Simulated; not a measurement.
# TaC (Fm-3m) under uniaxial strain along [001]

Wanted: the shifts of the zone-centre modes of TaC (Fm-3m) with strain.

Calculated with an electronic-structure code; DFT LDA, scalar-relativistic, plane waves, PAW; PAW set soft_1.

The database entry behind the starting cell differs from later determinations by our own check (0.1 to 0.3 % short, probably kX units), so it need not match the best structure at ambient conditions.

## (1) The structure

Symmetry: Fm-3m, No. 225, cubic system. Conventional cell: a = 4.446 Å, b = 4.446 Å, c = 4.446 Å, α = 90.00°, β = 90.00°, γ = 90.00°. Nearest to C lie 6 Ta at 2.22 Å. Nearest to Ta lie 6 C at 2.22 Å. Farther neighbours are not listed.

## (2) Bringing the structure to rest

Harmonic phonons are second derivatives at a point where the forces vanish, and they are wanted at zero stress, so atoms and cell are relaxed first.

input.yaml reads:

```yaml
crystal:
  lattice:
    - [0.0, 2.223, 2.223]
    - [2.223, 0.0, 2.223]
    - [2.223, 2.223, 0.0]
  atoms:
    - { symbol: C, position: [0.5, 0.5, 0.5] }
    - { symbol: Ta, position: [0.0, 0.0, 0.0] }
kpoints:
  mp_grid: { grid: [16, 16, 16] }
hamiltonian:
  xc: lda
  pseudopotentials: { kind: paw, paw: { folder: soft_1 }, xc_functional: pbe }
scf:
  occupations: { method: gaussian, width: 0.1 }
output:
  forces: true
  stress: true
  eigenvalues: true
  write_density: true
  write_potential: true
  elf: true
  volumetric_format: npy
relax:
  adjacent_minimum: "off"
  f_tol: 0.005
  max_steps: 80
  cell: { stress_tol: 0.05 }
```

Command:

```
$ dft run input.yaml --threads 4 --pin off --max-ram 10240MiB --backend cpu --events-out ev --progress --plain --runs-dir out
```

Numbers of over 12 decimals in the logs are rounded to 6 here.

What it wrote:

```text
Engine: dft, aarch64-unknown-linux-gnu
Pseudopotentials: kind: paw
Pseudopotential: C, paw, valence charge 4, recommended cutoff 420 eV (normal), soft_1/C.paw
Pseudopotential: Ta, paw, valence charge 13, recommended cutoff 420 eV (normal), soft_1/Ta.paw
Functional definition: SPW92
  exchange = slater_x
  correlation = pw_c
Crystal: 2 atoms, lattice volume = 21.971 Å³
Basis set: ecut = 420 eV, 411 PW (Γ)
Bands: 13, of which v1, the nominal top of the filled ones, is band 9 counted from 1 (8 counted from 0)
Symmetry: 48 space group operations
Space group: Fm-3m (ITA 225), of the structure as read, at distance tolerance 2.8e-5 Å
k-points: 145 of 4096
Non-local potential: C, projectors of the file, l = 0: 2, l = 1: 2, l = 2: 1
Non-local potential: Ta, projectors of the file, l = 0: 3, l = 1: 2, l = 2: 2, l = 3: 1
PAW form: soft (Blöchl's): semilocal exchange-correlation on the pseudo side does not see the compensation charge
PAW frozen core: C, regenerated for the run's functional, and the local potential with it (the file was generated under x = pbe(κ = 0.804, μ = 0.219515), c = pbe(β = 0.066725))
PAW frozen core: Ta, regenerated for the run's functional, and the local potential with it (the file was generated under x = pbe(κ = 0.804, μ = 0.219515), c = pbe(β = 0.066725))
PAW one-centre angular grid: C, 110 points (default); XC on 64 Gauss nodes
PAW one-centre angular grid: Ta, 590 points (default); XC on 64 Gauss nodes
Initial density: superposition of atomic densities (chi_scale 0.1, normalization cell, long waves kept (reshape's long-wave potential 0.00 eV rms))
Initial wavefunctions: pseudopotential atomic-orbital guess
Functional: x = slater, c = lda
SCF iter   1: F=—  HF=-9928.614658 eV  |F-HF|=—  |Δ(HF+E_count)|=         —  Δρ=1.06e-1  dr2=3.48e0  ethr=3.10e-3  ⟨swp⟩=5.0  Hψ=9003  notcnv=0
preconditioner: auto → none  [metal: Δε(μ)=0.023 eV  Ē_g=11.019 eV  σ=0.100 eV  W_gap=0.13  n_scr=8 (ndim 8)  ℏωp=23.8 eV  f_vac=0.000  D(μ)=0.82/eV (n_scr^D=8)  sad-step TF]
SCF iter   2: F=—  HF=-9928.159799 eV  |F-HF|=—  |Δ(HF+E_count)|=   4.55e-1  Δρ=7.30e-2  dr2=1.67e0  ethr=3.10e-3  ⟨swp⟩=2.0  Hψ=3402  notcnv=0  defer=52
SCF iter   3: F=—  HF=-9927.723934 eV  |F-HF|=—  |Δ(HF+E_count)|=   4.36e-1  Δρ=4.95e-3  dr2=4.51e-3  ethr=3.10e-3  ⟨swp⟩=2.1  Hψ=3095  notcnv=0  defer=52
SCF iter   4: F=—  HF=-9927.724085 eV  |F-HF|=—  |Δ(HF+E_count)|=   1.51e-4  Δρ=7.45e-4  dr2=3.96e-5  ethr=2.65e-5  ⟨swp⟩=1.7  Hψ=3500  notcnv=0  defer=51
SCF iter   5: F=—  HF=-9927.724154 eV  |F-HF|=—  |Δ(HF+E_count)|=   6.98e-5  Δρ=1.13e-4  dr2=2.02e-6  ethr=2.33e-7  ⟨swp⟩=2.2  Hψ=3080  notcnv=0  defer=51
SCF iter   6: F=—  HF=-9927.724154 eV  |F-HF|=—  |Δ(HF+E_count)|=   8.31e-7  Δρ=4.88e-5  dr2=3.69e-7  ethr=1.19e-8  ⟨swp⟩=2.0  Hψ=3079  notcnv=0  defer=51
SCF iter   7: F=-9927.724153 eV  HF=-9927.724153 eV  |F-HF|=2.32e-8  |Δ(HF+E_count)|=   1.77e-7  Δρ=1.36e-5  dr2=2.92e-8  ethr=5.88e-10  ⟨swp⟩=9.6  Hψ=10999  notcnv=0
SCF 1 converged in 7 iterations: F = -9927.724153 eV  dr2 = 2.92e-8
  greatest PAW one-centre occupation: 0.999 electrons in one spin orbital (limit 2), on the Ta atom at site 1 (counted from 0), in its partial waves of l = 0
relax step   1: F+E_penalty+E_count = -9927.72415346 eV  Δ(F+E_penalty+E_count) = +0.000e0 eV  max|allowed force component| = 7.757e-30 eV/Å  Δτ_max = 0.0000 Å  P = -7.480 GPa  Ω = 21.971 Å³  (7 SCF iters, dr2 threshold 1.00e-7 eV, accepted)
Crystal: 2 atoms, lattice volume = 21.224 Å³
Initial density: handed on by an earlier stage of this run
Initial wavefunctions: those handed on with the density
iter 1 solved again at ethr=7.51e-5 eV; its pass at ethr=3.10e-3 eV (dr2=1.28e-2 eV) is discarded
SCF iter   1: F=—  HF=-9927.735720 eV  |F-HF|=—  |Δ(HF+E_count)|=         —  Δρ=7.02e-3  dr2=1.25e-2  ethr=7.51e-5  ⟨swp⟩=1.0  Hψ=11665  notcnv=0
preconditioner: auto → none  [metal: Δε(μ)=0.043 eV  Ē_g=10.647 eV  σ=0.100 eV  W_gap=0.24  n_scr=8 (ndim 8)  ℏωp=24.2 eV  f_vac=0.000  D(μ)=0.32/eV (n_scr^D=0)]
SCF iter   2: F=—  HF=-9927.732653 eV  |F-HF|=—  |Δ(HF+E_count)|=   3.07e-3  Δρ=2.24e-3  dr2=1.38e-3  ethr=7.38e-5  ⟨swp⟩=2.0  Hψ=2194  notcnv=0
SCF iter   3: F=—  HF=-9927.732281 eV  |F-HF|=—  |Δ(HF+E_count)|=   3.71e-4  Δρ=3.03e-4  dr2=1.53e-5  ethr=8.09e-6  ⟨swp⟩=2.0  Hψ=2237  notcnv=0
SCF iter   4: F=—  HF=-9927.732278 eV  |F-HF|=—  |Δ(HF+E_count)|=   3.61e-6  Δρ=3.67e-5  dr2=1.63e-7  ethr=9.00e-8  ⟨swp⟩=2.1  Hψ=2329  notcnv=0
iter 5 did not close the SCF: its close was put off for the readings that it lacked (scf_convergence_deferred on its scf_iter line)
SCF iter   5: F=-9927.732278 eV  HF=-9927.732278 eV  |F-HF|=2.95e-10  |Δ(HF+E_count)|=  6.71e-10  Δρ=3.41e-6  dr2=1.20e-9  ethr=9.59e-10  ⟨swp⟩=2.3  Hψ=2593  notcnv=0
SCF iter   6: F=-9927.732278 eV  HF=-9927.732278 eV  |F-HF|=3.82e-11  |Δ(HF+E_count)|=  1.96e-10  Δρ=4.22e-7  dr2=3.94e-11  ethr=7.06e-12  ⟨swp⟩=4.4  Hψ=8968  notcnv=0
SCF 2 converged in 6 iterations: F = -9927.732278 eV  dr2 = 3.94e-11
relax step   2: F+E_penalty+E_count = -9927.73227780 eV  Δ(F+E_penalty+E_count) = -8.124e-3 eV  max|allowed force component| = 3.221e-30 eV/Å  Δτ_max = 0.0000 Å  P = +4.789 GPa  Ω = 21.224 Å³  energy of the carried Pulay correction = +1.001e-3 eV  (6 SCF iters, dr2 threshold 2.00e-7 eV, accepted)
Crystal: 2 atoms, lattice volume = 21.509 Å³
iter 1 solved again at ethr=1.21e-5 eV; its pass at ethr=3.10e-3 eV (dr2=2.05e-3 eV) is discarded
SCF iter   1: F=—  HF=-9927.736510 eV  |F-HF|=—  |Δ(HF+E_count)|=         —  Δρ=2.77e-3  dr2=2.00e-3  ethr=1.21e-5  ⟨swp⟩=1.0  Hψ=10450  notcnv=0
preconditioner: auto → none  [metal: Δε(μ)=0.046 eV  Ē_g=10.485 eV  σ=0.100 eV  W_gap=0.25  n_scr=8 (ndim 8)  ℏωp=24.0 eV  f_vac=0.000  D(μ)=0.33/eV (n_scr^D=0)]
SCF iter   2: F=—  HF=-9927.736024 eV  |F-HF|=—  |Δ(HF+E_count)|=   4.87e-4  Δρ=8.90e-4  dr2=2.23e-4  ethr=1.18e-5  ⟨swp⟩=2.0  Hψ=2204  notcnv=0
SCF iter   3: F=—  HF=-9927.735964 eV  |F-HF|=—  |Δ(HF+E_count)|=   5.96e-5  Δρ=1.19e-4  dr2=2.33e-6  ethr=1.31e-6  ⟨swp⟩=2.0  Hψ=2249  notcnv=0
SCF iter   4: F=—  HF=-9927.735965 eV  |F-HF|=—  |Δ(HF+E_count)|=   8.80e-7  Δρ=1.51e-5  dr2=3.06e-8  ethr=1.37e-8  ⟨swp⟩=2.1  Hψ=2376  notcnv=0
iter 5 did not close the SCF: its close was put off for the readings that it lacked (scf_convergence_deferred on its scf_iter line)
SCF iter   5: F=-9927.735965 eV  HF=-9927.735965 eV  |F-HF|=2.36e-11  |Δ(HF+E_count)|=  5.55e-10  Δρ=1.35e-6  dr2=1.60e-10  ethr=1.80e-10  ⟨swp⟩=2.3  Hψ=2607  notcnv=0
SCF iter   6: F=-9927.735965 eV  HF=-9927.735965 eV  |F-HF|=3.64e-12  |Δ(HF+E_count)|=  5.82e-11  Δρ=1.39e-7  dr2=4.35e-12  ethr=1.00e-12  ⟨swp⟩=4.0  Hψ=8567  notcnv=0
SCF 3 converged in 6 iterations: F = -9927.735965 eV  dr2 = 4.35e-12
relax step   3: F+E_penalty+E_count = -9927.73596484 eV  Δ(F+E_penalty+E_count) = -3.687e-3 eV  max|allowed force component| = 2.564e-30 eV/Å  Δτ_max = 0.0000 Å  P = -0.160 GPa  Ω = 21.509 Å³  energy of the carried Pulay correction = +6.146e-4 eV  (6 SCF iters, dr2 threshold 2.00e-7 eV, accepted)
[...]
relax step   4: F+E_penalty+E_count = -9927.73598216 eV  Δ(F+E_penalty+E_count) = -1.733e-5 eV  max|allowed force component| = 2.564e-30 eV/Å  Δτ_max = 0.0000 Å  P = -0.003 GPa  Ω = 21.500 Å³  energy of the carried Pulay correction = +6.272e-4 eV  (6 SCF iters, accepted)
Initial wavefunctions: pseudopotential atomic-orbital guess (no wavefunctions were taken with the density)
iter 1 solved again at ethr=3.38e-8 eV; its pass at ethr=3.10e-3 eV (dr2=5.74e-6 eV) is discarded
SCF iter   1: F=—  HF=-9927.735421 eV  |F-HF|=—  |Δ(HF+E_count)|=         —  Δρ=6.44e-5  dr2=1.33e-7  ethr=3.38e-8  ⟨swp⟩=3.0  Hψ=14395  notcnv=0
preconditioner: auto → none  [metal: Δε(μ)=0.045 eV  Ē_g=10.499 eV  σ=0.100 eV  W_gap=0.25  n_scr=8 (ndim 8)  ℏωp=24.0 eV  f_vac=0.000  D(μ)=0.33/eV (n_scr^D=0)]
SCF iter   2: F=—  HF=-9927.735419 eV  |F-HF|=—  |Δ(HF+E_count)|=   2.27e-6  Δρ=3.14e-5  dr2=2.43e-8  ethr=7.83e-10  ⟨swp⟩=2.1  Hψ=2690  notcnv=0
SCF iter   3: F=—  HF=-9927.735419 eV  |F-HF|=—  |Δ(HF+E_count)|=   2.33e-8  Δρ=2.85e-6  dr2=1.99e-10  ethr=1.43e-10  ⟨swp⟩=2.0  Hψ=2952  notcnv=0
iter 4 did not close the SCF: its close was put off for the readings that it lacked (scf_convergence_deferred on its scf_iter line)
SCF iter   4: F=-9927.735419 eV  HF=-9927.735419 eV  |F-HF|=5.46e-12  |Δ(HF+E_count)|=  2.53e-10  Δρ=1.25e-7  dr2=1.01e-12  ethr=1.17e-12  ⟨swp⟩=1.5  Hψ=2196  notcnv=0
iter 5 did not close the SCF: its close was put off for the readings that it lacked (scf_convergence_deferred on its scf_iter line)
SCF iter   5: F=-9927.735419 eV  HF=-9927.735419 eV  |F-HF|=7.28e-12  |Δ(HF+E_count)|=  1.82e-12  Δρ=2.16e-8  dr2=3.52e-14  ethr=1.00e-12  ⟨swp⟩=1.0  Hψ=1885  notcnv=0
iter 6 did not close the SCF: its close was put off for the readings that it lacked (scf_convergence_deferred on its scf_iter line)
SCF iter   6: F=-9927.735419 eV  HF=-9927.735419 eV  |F-HF|=3.64e-12  |Δ(HF+E_count)|=  3.64e-12  Δρ=1.85e-9  dr2=5.83e-16  ethr=1.00e-12  ⟨swp⟩=1.0  Hψ=1885  notcnv=0
iter 7 did not close the SCF: its close was put off for the readings that it lacked (scf_convergence_deferred on its scf_iter line)
SCF iter   7: F=-9927.735419 eV  HF=-9927.735419 eV  |F-HF|=1.82e-12  |Δ(HF+E_count)|=  1.82e-12  Δρ=2.63e-10  dr2=9.88e-18  ethr=1.00e-12  ⟨swp⟩=1.0  Hψ=1885  notcnv=0
SCF iter   8: F=-9927.735419 eV  HF=-9927.735419 eV  |F-HF|=7.28e-12  |Δ(HF+E_count)|=    0.00e0  Δρ=3.86e-11  dr2=6.83e-20  ethr=1.00e-12  ⟨swp⟩=1.8  Hψ=4727  notcnv=0
SCF 5 converged in 8 iterations: F = -9927.735419 eV  dr2 = 6.83e-20
relax step   5: F+E_penalty+E_count = -9927.73541858 eV  Δ(F+E_penalty+E_count) = +5.636e-4 eV  max|allowed force component| = 3.681e-30 eV/Å  Δτ_max = 0.0000 Å  P = -0.038 GPa  Ω = 21.500 Å³  stress off target by 3.80e-2 GPa  SCF on the basis re-selected at this cell (its energy is not comparable with the rows above)  (8 SCF iters)
basis re-selected at this cell: Δ(F+E_penalty+E_count) = +5.636e-4 eV, ΔP = -0.035 GPa vs the last step (what re-selecting the basis moved, of the pressure what is left beyond the Pulay correction that the steps carried, after the strain that the cell walked since its last selection, with what the two solves' SCF thresholds leave and, on support functions, any second-order correction that the steps lacked; it is no m [...]
SCF converged after 8 iterations
Free energy (F): -9927.735419 eV
Harris-Foulkes:  -9927.735419 eV  (|F-HF|=7.28e-12)
Internal energy: -9927.733780 eV  (E = F + TS)
E sigma→0 (E₀):  -9927.734599 eV
Entropy (-TS):   -0.001639 eV (-0.819 meV/atom)
Fermi energy:    20.118850 eV
--- Per-component energies (eV) ---
  E_band       = -61.156701
  E_kinetic    = 482.742130
  E_local      = -535.250276  (includes V_loc(G=0)·N_el)
  E_nonlocal   = 18.793724
  E_hartree    = 191.595367
  E_xc         = -367.240457
  E_vxc        = -294.441614  (∫ρ·V_xc dr)
  E_paw        = -8150.312961  (= ΣΔE_a)
  E_vpaw       = -116.191521  (= ΣTr[D̂ρ^β])
  E_aug_tail   = 0.000121  (compensation charges beyond the density's cutoff)
  E_ewald      = -1568.383258
  E_core_change = 0.321830  (= ΣΔE_core)
  E_smearing   = -0.001639  (= −TS)
  E_closure    = -0.000000  (closes the sum)
  Σ components = -9927.735419   (vs F -9927.735419, Δ=0.00e0)
--- Forces (eV/Å), atoms counted from 1 ---
  atom   1  C      0.00000000    -0.00000000    -0.00000000
  atom   2  Ta    -0.00000000     0.00000000     0.00000000
  max |Σ_I F_I| component: 3.68e-30 eV/Å
--- Stress (GPa, compression-positive) ---
       -0.038027       0.000000      -0.000000
       -0.000000      -0.038027       0.000000
       -0.000000      -0.000000      -0.038027
  P = ⅓ Tr σ = -0.0380 GPa (-0.380 kbar)
--- Band table (eV; the first three rows and the last of 145) ---
  k-point 0: bands = [... 5 lower, 18.7500, 18.7500, 18.7500, 19.6812, 19.6812, 19.6812, 20.8319, 20.8319]
  k-point 1: bands = [... 5 lower, 18.1603, 18.5112, 18.5112, 19.2818, 19.2818, 20.0436, 21.6960, 21.6960]
  k-point 2: bands = [... 5 lower, 17.1332, 17.6359, 17.6359, 19.4418, 19.4418, 20.4758, 23.0784, 23.0784]
  k-point 144: bands = [... 5 lower, 14.7698, 15.1497, 15.1497, 21.8134, 21.8134, 24.4092, 25.3255, 26.9056]
--- Relaxed structure (4 steps of the walk, 4 accepted, 1 SCFs on fresh bases) ---
  F+E_penalty+E_count = -9927.73541858 eV   max|allowed force component| = 3.681e-30 eV/Å   (the final SCF, on the basis selected at the relaxed cell)
  cell:  # Å, volume = 21.5001 Å³
    - [0, 2.207005, 2.207005]
    - [2.207005, 0, 2.207005]
    - [2.207005, 2.207005, 0]
  atoms:
    - { symbol: C, position: [0.5, 0.5, 0.5] }
    - { symbol: Ta, position: [0, 0, 0] }
```

Run time: 4.2 s. Hardware: 4 threads of Arm Neoverse V1, shared host; peak memory 0.4 GiB; 15 s of CPU time.

Step by step:

```tsv
step	energy less that of the first step (eV)	largest force component (eV/Å)	pressure (GPa)	volume (Å³)
1	0.0000	0.0000	-7.48	21.97
2	-0.0081	0.0000	4.79	21.22
3	-0.0118	0.0000	-0.16	21.51
4	-0.0118	0.0000	0.00	21.50
5*	-0.0113	0.0000	-0.04	21.50
```

Relaxation steps marked * repeat the geometry before them on a plane-wave basis chosen anew for their cell, so energy and pressure can jump there.

Forces are held to the 48 operations that the run works with; a distortion that breaks them can't arise in this run.

```tsv
conventional cell, symmetrised	before	after	change
a (Å)	4.446	4.414	-0.7 %
b (Å)	4.446	4.414	-0.7 %
c (Å)	4.446	4.414	-0.7 %
volume (Å³/atom)	10.99	10.75	-2.1 %
```

The relaxed structure:

```
C Ta
1.0
     0.00000    2.20700    2.20700
     2.20700    0.00000    2.20700
     2.20700    2.20700    0.00000
C Ta
1 1
Direct
  0.50000 0.50000 0.50000
  0.00000 0.00000 0.00000
```

Numbers from this step:

| Quantity | Value |
| --- | --- |
| pressure | -0.03803 GPa |
| volume per atom | 10.75 Å³ |
| gap on the k-mesh | 0 eV |

Valence density in the ac plane of the conventional cell at fractional y = 0.000, with atoms of C and Ta within 0.2 Å of it. It is the smooth field of the valence electrons, not physical close to the nuclei.

Ten even steps from '_' (0.3 e/Å³) to '@' (4.6 e/Å³), each cell a mean:
```
@@@@==____::----::..__..**@@
##++..____..::::..______--**
::..__________..__________..
______________..____________
....______..==++--________..
--::..__..++@@@@##--____..::
----..__::##@@##@@++....::--
--::..__..**@@@@@@==____::--
::..______--**##++..____..::
..__________..::..__________
..__________________________
++--________......______..==
@@##--____..::--::..__..++@@
##@@++....::------..__::##@@
```
Columns run along a (4.4 Å), rows up along c (4.4 Å), edges of the conventional cell, whose origin can differ from the input's. Atoms in or near the plane, at fractional coordinates: C at (0.50, 0.00), C at (0.00, 0.50), Ta at (0.00, 0.00), Ta at (0.50, 0.50).

ELF in the ac plane of the conventional cell at fractional y = 0.000, with atoms of C and Ta within 0.2 Å of it. It is the smooth field of the valence electrons, not physical close to the nuclei.

Ten even steps from '_' (0.10) to '@' (0.74), each cell a mean:
```
==%%##--##@@==::##@@====@@**
@@%%==::**@@@@@@@@%%==::**@@
++--..::==**######++--..::==
====----::::----::::::--====
@@@@##--..==####**::::++%%@@
**%%@@==--%%%%##@@**::##@@##
__**@@==++@@==..####--##@@::
::##@@====@@**==%%##--##@@==
@@@@%%==::**@@@@%%==::**@@@@
####++--..::==++--..::==**##
--::::::--========----::::--
##**::::++%%@@@@@@##--..==##
##@@**::##@@##**%%@@==--%%%%
..####--##@@::__**@@==++@@==
```
Columns run along a (4.4 Å), rows up along c (4.4 Å), edges of the conventional cell, whose origin can differ from the input's. Atoms in or near the plane, at fractional coordinates: C at (0.50, 0.00), C at (0.00, 0.50), Ta at (0.00, 0.00), Ta at (0.50, 0.50).

Electrostatic potential energy in the ac plane of the conventional cell at fractional y = 0.000, with atoms of C and Ta within 0.2 Å of it. With pseudopotentials it is smooth inside the atoms' cores, unlike the true potential.

Ten even steps from '0' (-48 eV) to '9' (18 eV), each cell a mean:
```
01489621489630
24699965799853
67899999999986
89999988899999
79998644579998
35997411258974
03786200148951
14896300148962
57998532469996
99999866789999
88999998999998
45799987999864
12589743599741
01489510378620
```
Columns run along a (4.4 Å; values clipped at the 3rd and 97th percentile), rows up along c (4.4 Å), edges of the conventional cell, whose origin can differ from the input's. Atoms in or near the plane, at fractional coordinates: C at (0.50, 0.00), C at (0.00, 0.50), Ta at (0.00, 0.00), Ta at (0.50, 0.50).

In this step the volume went from 10.99 to 10.75 Å³/atom.

## (3) Tight relaxation

Phonons need small forces and stress, so the relaxation is finished with tight tolerances on 16×16×16 k points.

input.yaml, the sections that differ from step 2:

```yaml
crystal:
  lattice:
    - [0.0, 2.2070045031, 2.2070045031]
    - [2.2070045031, 0.0, 2.2070045031]
    - [2.2070045031, 2.2070045031, 0.0]
  atoms:
    - { symbol: C, position: [0.5, 0.5, 0.5] }
    - { symbol: Ta, position: [0.0, 0.0, 0.0] }
scf:
  occupations: { method: methfessel_paxton, width: 0.2 }
output:
  forces: true
  stress: true
  eigenvalues: true
relax:
  adjacent_minimum: "off"
  f_tol: 0.001
  max_steps: 60
  cell: { stress_tol: 0.01 }
# kpoints, hamiltonian: as in step 2
```

What it wrote:

```text
[...]
Crystal: 2 atoms, lattice volume = 21.500 Å³
Basis set: ecut = 420 eV, 411 PW (Γ)
Bands: 13, of which v1, the nominal top of the filled ones, is band 9 counted from 1 (8 counted from 0)
Symmetry: 48 space group operations
[...]
k-points: 145 of 4096
[...]
k-point 144: bands = [... 5 lower, 14.7728, 15.1528, 15.1528, 21.8173, 21.8173, 24.4136, 25.3304, 26.9110]
--- Relaxed structure (3 steps of the walk, 3 accepted, 1 SCFs on fresh bases) ---
[...]
cell:  # Å, volume = 21.4965 Å³
    - [0, 2.206884, 2.206884]
    - [2.206884, 0, 2.206884]
    - [2.206884, 2.206884, 0]
  atoms:
    - { symbol: C, position: [0.500000, 0.500000, 0.500000] }
    - { symbol: Ta, position: [0, 0, 0] }
[key lines of the parts left out:]
SCF converged after 3 iterations
Free energy (F): -9927.733795 eV
Fermi energy:    20.123755 eV
P = ⅓ Tr σ = 0.0001 GPa (0.001 kbar)
```

Elapsed: 2.9 s, on 4 threads; peak memory 0.37 GiB.

Little changed from the start: no atom moved by 0.005 Å and no cell edge by 0.1 %.

Numbers from this step:

| Item | Value |
| --- | --- |
| pressure | 1.17e-4 GPa |

The forces vanish by symmetry and the pressure is 0.000 GPa, within the tolerances set. The cell now holds 10.75 Å³/atom.

(Part 1 of 2 ends here.)

[Logs are printed without paths, hosts, clocks, repeated set-up lines and the standing remarks that a program may print on its own settings, such as how far it seeks lower states.]

[Hosts, paths, dates, database ids (printed as entryN), source tags and the programs' standing remarks are cut or masked in the printed files.]
